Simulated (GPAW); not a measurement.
TlF (P4/nmm), F K edge of atom 3, with 1 Tl at 2.43 Å and 4 Tl at 2.76 Å (5-fold, site symmetry 4mm). Method: GPAW, LDA, full core hole (charged cell), 16-atom cell with 7.6 Å between holes, 3×3×3 k points, dipole transitions, Gaussian full width 0.9 eV up to 4 eV, rising linearly to 3.5 eV at 25 eV, without spin-orbit coupling.

```xyz
4
Lattice="3.7828 0.0000 0.0000 0.0000 3.7828 0.0000 0.0000 0.0000 6.1231" Properties=species:S:1:pos:R:3 pbc="T T T"
Tl    0.0000    1.8914    4.5685
Tl    1.8914    0.0000    1.5547
F     0.0000    1.8914    0.8732
F     1.8914    0.0000    5.2500
```

Energy from the lowest empty level; a common scale on which the isotropic spectrum has a mean of 1 over the first 20 eV.

```csv
E (eV),curve 1,curve 2
-2.00,0.00,0.00
-1.25,0.00,0.00
-0.50,0.01,0.01
0.25,0.24,0.24
1.00,1.03,1.08
1.75,1.16,1.49
2.50,0.68,0.91
3.25,1.84,1.16
4.00,1.49,1.71
4.75,0.89,1.32
5.50,0.70,0.77
6.25,0.30,0.36
7.00,0.26,0.17
7.75,0.39,0.20
8.50,0.59,0.81
9.25,0.62,1.40
10.00,0.55,1.34
10.75,0.58,1.15
11.50,0.66,0.92
12.25,0.86,0.76
13.00,1.12,0.70
13.75,1.33,0.69
14.50,1.57,0.70
15.25,1.84,0.76
16.00,1.98,0.85
16.75,1.85,0.93
17.50,1.56,0.98
18.25,1.31,1.06
19.00,1.19,1.22
19.75,1.15,1.44
20.50,1.11,1.61
21.25,1.01,1.65
22.00,0.91,1.55
22.75,0.84,1.39
23.50,0.85,1.26
24.25,0.90,1.19
25.00,0.96,1.16
25.75,1.00,1.15
26.50,0.99,1.17
27.25,0.98,1.22
28.00,0.97,1.29
28.75,0.96,1.34
29.50,0.95,1.31
30.25,0.92,1.21
31.00,0.91,1.08
31.75,0.93,0.97
```

**Question.** The curves are for the electric vector along different Cartesian axes of the cell as given, averaged over the symmetry-equivalent atoms. Which is which?

Curve 1: along x (⊥ c) (the other in-plane axis gives the same curve within 3 %), main maxima 1.4 eV (1.28), 3.5 eV (2.14) and 16.0 eV (1.98). Curve 2: along z (c), main maxima 1.5 eV (1.60), 3.8 eV (1.75) and 21.1 eV (1.65). A K edge sees empty p states on the absorber. Each direction probes the empty orbitals that point along it. The mesh is coarse (0.34 Å⁻¹ between points), so small maxima may be mesh ripples. Lifetime broadening is put in by hand, and intensities beyond about 20 eV depend on it and on the partial waves.

Run times and hardware (GPAW, LDA, TlF, cutoff 500 eV), all on 4 MPI ranks of Arm Neoverse V2, shared host:

| run | atoms | k-mesh | spectrum's k-mesh | empty bands | core hole | wall time |
| --- | --- | --- | --- | --- | --- | --- |
| SCF | 4 | 7×7×4 | – | – | – | 8.6 s |
| core-level spectrum | 16 | 3×3×3 | 3×3×3 | 211 | FCH | 5.9 min |

[Banner, clock and machine lines of the logs are left out without a mark of their own.]

[Logs are printed without paths, hosts, clocks, repeated set-up lines and the standing remarks that a program may print on its own settings, such as how far it seeks lower states.]

[Hosts, paths, dates, database ids (printed as entryN), source tags and the programs' standing remarks are cut or masked in the printed files.]

[Lists of maxima count a maximum above −3 eV only where it reaches 4 % of the highest in the window and stands out from its surroundings by 2 % of it (1.5 % where it reaches 55 %); shoulders and weaker maxima are passed over, and of the rest the first, up to two pre-edge ones and the few strongest are named.]
